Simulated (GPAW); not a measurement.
# ZrB: what the settings do to the optical spectrum

Settings are changed, step by step, from a base run on ZrB.

Main program and level: GPAW 26.7.0; DFT, revPBE, plane-wave PAW (GPAW data sets), scalar-relativistic, RPA, optical limit.

### Step 1. The structure

The structure is cubic, space group Fm-3m (No. 225). The conventional cell has a = 4.650 Å, b = 4.650 Å, c = 4.650 Å, α = 90.00°, β = 90.00°, γ = 90.00°. Nearest to Zr lie 6 B at 2.33 Å. Nearest to B lie 6 Zr at 2.33 Å. Farther neighbours are not listed.

### Step 2. Ground state

The self-consistent density comes first; it also tells whether there is a gap, which decides the occupations and the need for a Drude term.

This step: DFT, revPBE, plane-wave PAW (GPAW data sets), scalar-relativistic, ground state (GPAW 26.7.0).

Contents of gs.py:

```python
from ase import Atoms
from ase.dft.bandgap import bandgap
from gpaw import GPAW, PW, FermiDirac

atoms = Atoms(['Zr', 'B'],
              cell=[[0.00000000, 2.32500000, 2.32500000],
                    [2.32500000, 0.00000000, 2.32500000],
                    [2.32500000, 2.32500000, 0.00000000]],
              scaled_positions=[[0.00000000, 0.00000000, 0.00000000],
                                [0.50000000, 0.50000000, 0.50000000]],
              pbc=[True, True, True])
atoms.calc = GPAW(mode=PW(450), xc='revPBE', kpts={'size': (8, 8, 8), 'gamma': True},
                  occupations=FermiDirac(0.05), maxiter=150, txt='gs.txt')
print('energy (eV)', atoms.get_potential_energy())
print('Fermi level (eV)', atoms.calc.get_fermi_level())
print('valence electrons', atoms.calc.get_number_of_electrons())
print('gap (eV)', bandgap(atoms.calc, output=None)[0])
print('direct gap (eV)', bandgap(atoms.calc, direct=True, output=None)[0])
atoms.calc.write('gs.gpw')
```

Launch:

```bash
$ OMP_NUM_THREADS=1 python gs.py
```

Numbers of over 12 decimals in the logs are rounded to 6 here.

Output:

```text
__  _  _
 | _ |_)|_||  |
 |__||  | ||/\| - 26.7.0

Versions:
  Python: 3.12.14
  ASE:    3.29.0
  Numpy:  2.5.5
  Scipy:  1.18.1
  Libxc:  7.0.0

Input parameters:
  mode=PW(ecut=450.000000),
  kpts=MonkhorstPack(size=(8, 8, 8), gamma=True),
  maxiter=150,
  occupations=Occupations(name='fermi-dirac', width=0.05, fixmagmom=False),
  xc=XC(name='revPBE')

Diagonalizing LCAO Hamiltonian
Converting LCAO to pw mode

[...]
| band index |      eig [eV] | occ [0-2] |
|          0 |       -36.642 |     2.000 |
|          1 |       -14.400 |     2.000 |
|          2 |       -14.400 |     2.000 |
[...]
|         11 |        13.991 |     0.000 |
|         12 |        13.991 |     0.000 |

No gap
No difference between direct/indirect transitions

--- standard output ---
energy (eV) -13.729773
Fermi level (eV) 10.178116
valence electrons 15.0
gap (eV) 0.0
direct gap (eV) 0.0
[key lines of the parts left out:]
Converged in 8 steps
Free energy:     -13.735341
dipole moment: (-16.916791, -16.916791, -16.916791)  # |e|*Ang
```

Elapsed: 5.7 s, on 1 thread of Arm Neoverse V2, shared host; peak memory 0.13 GiB.

This step gave:

| Item | Value |
| --- | --- |
| energy | -13.73 eV |
| Fermi energy | 10.18 eV |
| electrons | 15 |

There are states at the Fermi level within the smearing, so the occupations stay smeared and the carriers get a Drude term.

### Step 3. Bands for the response

At the fixed density, many empty bands are solved on the mesh of the response, since the spectrum sums over them.

This step: DFT, revPBE, plane-wave PAW (GPAW data sets), scalar-relativistic, bands at fixed density (GPAW 26.7.0).

Contents of nscf.py:

```python
from ase.dft.bandgap import bandgap
from gpaw import GPAW, FermiDirac

calc = GPAW('gs.gpw').fixed_density(kpts={'size': (16, 16, 16), 'gamma': True}, nbands=26, convergence={'bands': 20},
                                    occupations=FermiDirac(0.05), txt='nscf.txt')
print('gap (eV)', bandgap(calc, output=None)[0])
print('direct gap (eV)', bandgap(calc, direct=True, output=None)[0])
calc.write('full.gpw', mode='all')
```

Launch:

```bash
$ OMP_NUM_THREADS=1 python nscf.py
```

Output:

```text
Diagonalizing LCAO Hamiltonian
Converting LCAO to pw mode
convergence criteria:
- Maximum integral of absolute [eigenst]ate change: 4e-08 eV^2 / valence electron
maximum number of iterations: 150

SCF iterations
|iter     |      energy | eigst |  dens |
|iter:   1||             | +2.43 |       |
|iter:   2||             | +0.58 |       |
|iter:   3||             | -1.05 |       |
|iter:   4||             | -3.02 |       |
|iter:   5||             | -4.57 |       |
|iter:   6||             | -6.50 |       |
|iter:   7||             | -7.58c|       |
SCF steps: 7
  __  _  _
 | _ |_)|_||  |
 |__||  | ||/\| - 26.7.0

Versions:
  Python: 3.12.14
  ASE:    3.29.0
  Numpy:  2.5.5
  Scipy:  1.18.1
  Libxc:  7.0.0

Input parameters:
  mode=PW(ecut=450.000000),
  convergence={'bands': 20},
  gpts=array([18, 18, 18]),
  kpts=MonkhorstPack(size=(16, 16, 16), gamma=True),
  maxiter=150,
  nbands=26,
  occupations=Occupations(name='fermi-dirac', width=0.05, fixmagmom=False),
  parallel={},
  xc=XC(name='revPBE')

--- standard output ---
gap (eV) 0.0
direct gap (eV) 0.0
```

Run time: 31 s. Hardware: 1 thread; peak memory 0.19 GiB.

### Step 4. Dielectric function, RPA

Local fields let the induced charge screen the field inside the cell, which as a rule lowers ε, most along directions where the density is uneven.

This step: DFT, revPBE, plane-wave PAW (GPAW data sets), scalar-relativistic, RPA, optical limit (GPAW 26.7.0).

Contents of df.py:

```python
from gpaw.response.df import DielectricFunction

df = DielectricFunction('full.gpw', frequencies={'type': 'nonlinear', 'domega0': 0.03, 'omega2': 8},
                        ecut=50,
                        eta=0.05,
                        nbands=20,
                        rate=0.1,
                        txt='df.txt')
for direction in ['x']:
    df.get_dielectric_function(xc='RPA', direction=direction, filename=f'df_{direction}.csv')
```

Launch:

```bash
$ OMP_NUM_THREADS=1 python df.py
```

Output:

```text
Using integrator: PointIntegrator
NonLinearFrequencyDescriptor(from 0.000 to 75.033 eV, 513 points)
Nonperiodic BCs:  [False False False]
Using integrator: PointIntegrator
NonLinearFrequencyDescriptor(from 0.000 to 75.033 eV, 513 points)
Nonperiodic BCs:  [False False False]
Using integrator: PointIntegrator

Calculating chi0 body with:
    Ground state adapter containing:
    Number of spins: 1
    Number of kpoints: 4096
    Number of irreducible kpoints: 145
    Number of completely occupied states: 5
    Number of partially occupied states: 8

[...]
Integral kind: spectral function wings

Calculating drude chi0 with:
    Number of frequency points:513
    Plasma frequency decay rate: 0.1 eV

    Ground state adapter containing:
    Number of spins: 1
    Number of kpoints: 4096
    Number of irreducible kpoints: 145
    Number of completely occupied states: 5
    Number of partially occupied states: 8

Symmetries of q_c:
    Direct symmetries (Uq -> q): 48
    Indirect symmetries (TUq -> q): 0
In total 48 allowed symmetries.

145 groups of equivalent kpoints. 96.4599609375% reduction.

Integral kind: intraband
Plasma frequency:
[[7.7-0.j 0. +0.j 0. -0.j]
 [0. +0.j 7.7-0.j 0. +0.j]
 [0. -0.j 0. +0.j 7.7-0.j]]
```

The job ended after 8.5 s (1 thread; peak memory 0.23 GiB).

The Im ε, E ∥ x has structure finer than the step of the table below, so its rows give means over 0.5 eV, whole bins alone (the curve runs from 0.305 to 15.0 eV). Peaks (eV: height): 1.08: 26.5, 1.66: 15.4, 2.02: 13.5, 3.68: 13.0, 4.20: 12.6, 4.84: 12.2, 7.91: 13.6.

Sum at mesh points, not converged in k. Im ε, E ∥ x against photon energy; means over each step:

```
photon energy (eV)  Im ε, E ∥ x
               1.0         26.8
               1.5         13.1
               2.0         9.76
               2.5         8.39
               3.0         6.93
               3.5         10.8
               4.0         9.12
               4.5         8.86
               5.0         9.43
               5.5         8.47
               6.0         9.66
               6.5         7.81
               7.0         6.13
               7.5         5.37
               8.0         9.62
               8.5         3.08
               9.0         3.75
               9.5         3.54
              10.0         3.08
              10.5         2.97
              11.0         5.04
              11.5         4.82
              12.0         3.60
              12.5         2.16
              13.0         1.50
              13.5         1.43
              14.0        0.758
              14.5        0.682
```

### Step 5. Broadening, 0.3 eV

Only the lines' width or shape changes, not the transitions.

Edit df.py of step 4 so:

```diff
@@ -4,3 +4,3 @@
                         ecut=50,
-                        eta=0.05,
+                        eta=0.3,
                         nbands=20,
```

Launch:

```bash
$ OMP_NUM_THREADS=1 python df.py
```

Output:

```text
Using integrator: PointIntegrator
NonLinearFrequencyDescriptor(from 0.000 to 75.033 eV, 513 points)
Nonperiodic BCs:  [False False False]
Using integrator: PointIntegrator
NonLinearFrequencyDescriptor(from 0.000 to 75.033 eV, 513 points)
Nonperiodic BCs:  [False False False]
Using integrator: PointIntegrator

Calculating chi0 body with:
    Ground state adapter containing:
    Number of spins: 1
    Number of kpoints: 4096
    Number of irreducible kpoints: 145
    Number of completely occupied states: 5
    Number of partially occupied states: 8

[...]
Integral kind: spectral function wings

Calculating drude chi0 with:
    Number of frequency points:513
    Plasma frequency decay rate: 0.1 eV

    Ground state adapter containing:
    Number of spins: 1
    Number of kpoints: 4096
    Number of irreducible kpoints: 145
    Number of completely occupied states: 5
    Number of partially occupied states: 8

Symmetries of q_c:
    Direct symmetries (Uq -> q): 48
    Indirect symmetries (TUq -> q): 0
In total 48 allowed symmetries.

145 groups of equivalent kpoints. 96.4599609375% reduction.

Integral kind: intraband
Plasma frequency:
[[7.7-0.j 0. +0.j 0. -0.j]
 [0. +0.j 7.7-0.j 0. +0.j]
 [0. -0.j 0. +0.j 7.7-0.j]]
```

Elapsed: 8.5 s, on 1 thread; peak memory 0.23 GiB.

The Im ε has structure finer than the step of the table below, so its rows give means over 0.5 eV, whole bins alone (the curve runs from 0.305 to 15.0 eV). Peaks (eV: height): base run 1.08: 26.5, 1.66: 15.4, 2.02: 13.5, 3.68: 13.0, 4.20: 12.6, 4.84: 12.2, 7.91: 13.6; broadening, 0.3 eV 3.64: 9.22, 7.91: 7.58, 11.25: 4.56.

The runs together. Table of Im ε by photon energy; means over each step:

```
photon energy (eV)  base run  broadening, 0.3 eV
               1.0      26.8                25.3
               1.5      13.1                13.0
               2.0      9.76                9.73
               2.5      8.39                8.30
               3.0      6.93                7.74
               3.5      10.8                8.97
               4.0      9.12                8.95
               4.5      8.86                8.76
               5.0      9.43                8.49
               5.5      8.47                8.40
               6.0      9.66                8.44
               6.5      7.81                7.46
               7.0      6.13                6.35
               7.5      5.37                6.22
               8.0      9.62                6.96
               8.5      3.08                4.35
               9.0      3.75                3.80
               9.5      3.54                3.65
              10.0      3.08                3.34
              10.5      2.97                3.41
              11.0      5.04                4.28
              11.5      4.82                4.24
              12.0      3.60                3.38
              12.5      2.16                2.36
              13.0      1.50                1.73
              13.5      1.43                1.44
              14.0     0.758                1.04
              14.5     0.682               0.845
```

### Step 6. Carrier damping, 0.4 eV

The Drude term's damping is changed.

Edit df.py of step 5 so:

```diff
@@ -4,5 +4,5 @@
                         ecut=50,
-                        eta=0.3,
+                        eta=0.05,
                         nbands=20,
-                        rate=0.1,
+                        rate=0.4,
                         txt='df.txt')
```

Launch:

```bash
$ OMP_NUM_THREADS=1 python df.py
```

Output:

```text
Using integrator: PointIntegrator
NonLinearFrequencyDescriptor(from 0.000 to 75.033 eV, 513 points)
Nonperiodic BCs:  [False False False]
Using integrator: PointIntegrator
NonLinearFrequencyDescriptor(from 0.000 to 75.033 eV, 513 points)
Nonperiodic BCs:  [False False False]
Using integrator: PointIntegrator

Calculating chi0 body with:
    Ground state adapter containing:
    Number of spins: 1
    Number of kpoints: 4096
    Number of irreducible kpoints: 145
    Number of completely occupied states: 5
    Number of partially occupied states: 8

[...]
Integral kind: spectral function wings

Calculating drude chi0 with:
    Number of frequency points:513
    Plasma frequency decay rate: 0.4 eV

    Ground state adapter containing:
    Number of spins: 1
    Number of kpoints: 4096
    Number of irreducible kpoints: 145
    Number of completely occupied states: 5
    Number of partially occupied states: 8

Symmetries of q_c:
    Direct symmetries (Uq -> q): 48
    Indirect symmetries (TUq -> q): 0
In total 48 allowed symmetries.

145 groups of equivalent kpoints. 96.4599609375% reduction.

Integral kind: intraband
Plasma frequency:
[[7.7-0.j 0. +0.j 0. -0.j]
 [0. +0.j 7.7-0.j 0. +0.j]
 [0. -0.j 0. +0.j 7.7-0.j]]
```

Elapsed: 8.5 s, on 1 thread; peak memory 0.23 GiB.

The runs together. Im ε against photon energy; read off at these points:

```
photon energy (eV)  base run  carrier damping, 0.4 eV
              0.50       115                        -
              1.00      23.9                        -
              1.08      26.5                        -
              1.50      10.5                     19.2
              1.66      15.3                     22.0
              2.00      12.7                     16.7
              2.50      7.07                     9.20
              3.00      4.68                     5.94
              3.50      10.9                     11.7
              3.68      12.9                     13.6
              4.00      7.49                     8.03
              4.50      8.53                     8.91
              5.00      8.74                     9.02
              5.50      8.84                     9.05
              6.00      10.2                     10.3
              6.50      8.97                     9.10
              7.00      5.97                     6.07
              7.50      4.81                     4.89
              7.91      13.5                     13.6
              8.00      12.1                     12.1
              8.50      2.81                     2.87
              9.00      4.19                     4.24
              9.50      3.79                     3.83
             10.00      2.60                     2.64
             10.50      2.61                     2.64
             11.00      5.16                     5.19
             11.50      4.10                     4.12
             12.00      3.55                     3.57
             12.50      2.02                     2.03
             13.00      1.43                     1.44
             13.50      1.59                     1.60
             14.00     0.709                    0.722
             14.50     0.689                    0.701
```

### Step 7. Tetrahedron sum

Another way to do the sum over the zone.

Edit df.py of step 6 so:

```diff
@@ -6,3 +6,4 @@
                         nbands=20,
-                        rate=0.4,
+                        integrationmode='tetrahedron integration',
+                        rate=0.1,
                         txt='df.txt')
```

Launch:

```bash
$ OMP_NUM_THREADS=1 python df.py
```

Output:

```text
Using integrator: TetrahedronIntegrator
NonLinearFrequencyDescriptor(from 0.000 to 75.033 eV, 513 points)
Nonperiodic BCs:  [False False False]
Using integrator: TetrahedronIntegrator
NonLinearFrequencyDescriptor(from 0.000 to 75.033 eV, 513 points)
Nonperiodic BCs:  [False False False]
Using integrator: TetrahedronIntegrator

Calculating chi0 body with:
    Ground state adapter containing:
    Number of spins: 1
    Number of kpoints: 4096
    Number of irreducible kpoints: 145
    Number of completely occupied states: 5
    Number of partially occupied states: 8

[...]
In total 48 allowed symmetries.

145 groups of equivalent kpoints. 96.4599609375% reduction.

Calculating drude chi0 with:
    Number of frequency points:513
    Plasma frequency decay rate: 0.1 eV

    Ground state adapter containing:
    Number of spins: 1
    Number of kpoints: 4096
    Number of irreducible kpoints: 145
    Number of completely occupied states: 5
    Number of partially occupied states: 8

Symmetries of q_c:
    Direct symmetries (Uq -> q): 48
    Indirect symmetries (TUq -> q): 0
In total 48 allowed symmetries.

145 groups of equivalent kpoints. 96.4599609375% reduction.

Plasma frequency:
[[7.17+0.j 0.  +0.j 0.  +0.j]
 [0.  -0.j 7.17+0.j 0.  +0.j]
 [0.  -0.j 0.  +0.j 7.17+0.j]]
```

The job ended after 11 s (1 thread; peak memory 0.24 GiB).

The tetrahedron sum gives smoother curves; where it departs from the point sum, at least one of the two isn't converged on this mesh.

The Im ε has structure finer than the step of the table below, so its rows give means over 0.5 eV, whole bins alone (the curve runs from 0.305 to 15.0 eV). Peaks (eV: height): base run 1.08: 26.5, 1.66: 15.4, 2.02: 13.5, 3.68: 13.0, 4.20: 12.6, 4.84: 12.2, 7.91: 13.6; tetrahedron sum 3.76: 9.85, 7.91: 14.2, 11.10: 6.08.

The runs together. The Im ε by photon energy; means over each step:

```
photon energy (eV)  base run  tetrahedron sum
               1.0      26.8             30.7
               1.5      13.1             13.6
               2.0      9.76             9.96
               2.5      8.39             8.65
               3.0      6.93             7.44
               3.5      10.8             8.60
               4.0      9.12             9.63
               4.5      8.86             9.31
               5.0      9.43             9.20
               5.5      8.47             8.67
               6.0      9.66             9.21
               6.5      7.81             8.14
               7.0      6.13             6.18
               7.5      5.37             5.06
               8.0      9.62             9.37
               8.5      3.08             3.23
               9.0      3.75             3.45
               9.5      3.54             3.61
              10.0      3.08             3.20
              10.5      2.97             3.06
              11.0      5.04             4.96
              11.5      4.82             4.75
              12.0      3.60             3.94
              12.5      2.16             2.06
              13.0      1.50             1.40
              13.5      1.43             1.43
              14.0     0.758            0.874
              14.5     0.682            0.605
```

### Step 8. Results

In words: The carriers' damping of 0.1 eV is typed, not computed; it shapes the response at the lowest energies. In this version of GPAW the matrix elements of the optical limit are incomplete, which can lower ε − 1 by up to a tenth where first-row anions or d states rule, and shift it by more in d metals. GPAW's carrier term has the form −ωp²/(ω + i·rate)², which damps like twice the rate and fails at low energy, so the curves leave the lowest energies out. In the base run the sum runs over mesh points 0.15 Å⁻¹ apart with no interpolation, so peaks are partly noise of the mesh, and the Drude plasma energy, a sum over the Fermi surface, isn't converged.

[Machine, clock and banner lines and Python warnings are left out of the logs.]

[Logs are printed without paths, hosts, clocks, repeated set-up lines and the standing remarks that a program may print on its own settings, such as how far it seeks lower states.]

[Hosts, paths, dates, database ids (printed as entryN), source tags and the programs' standing remarks are cut or masked in the printed files.]
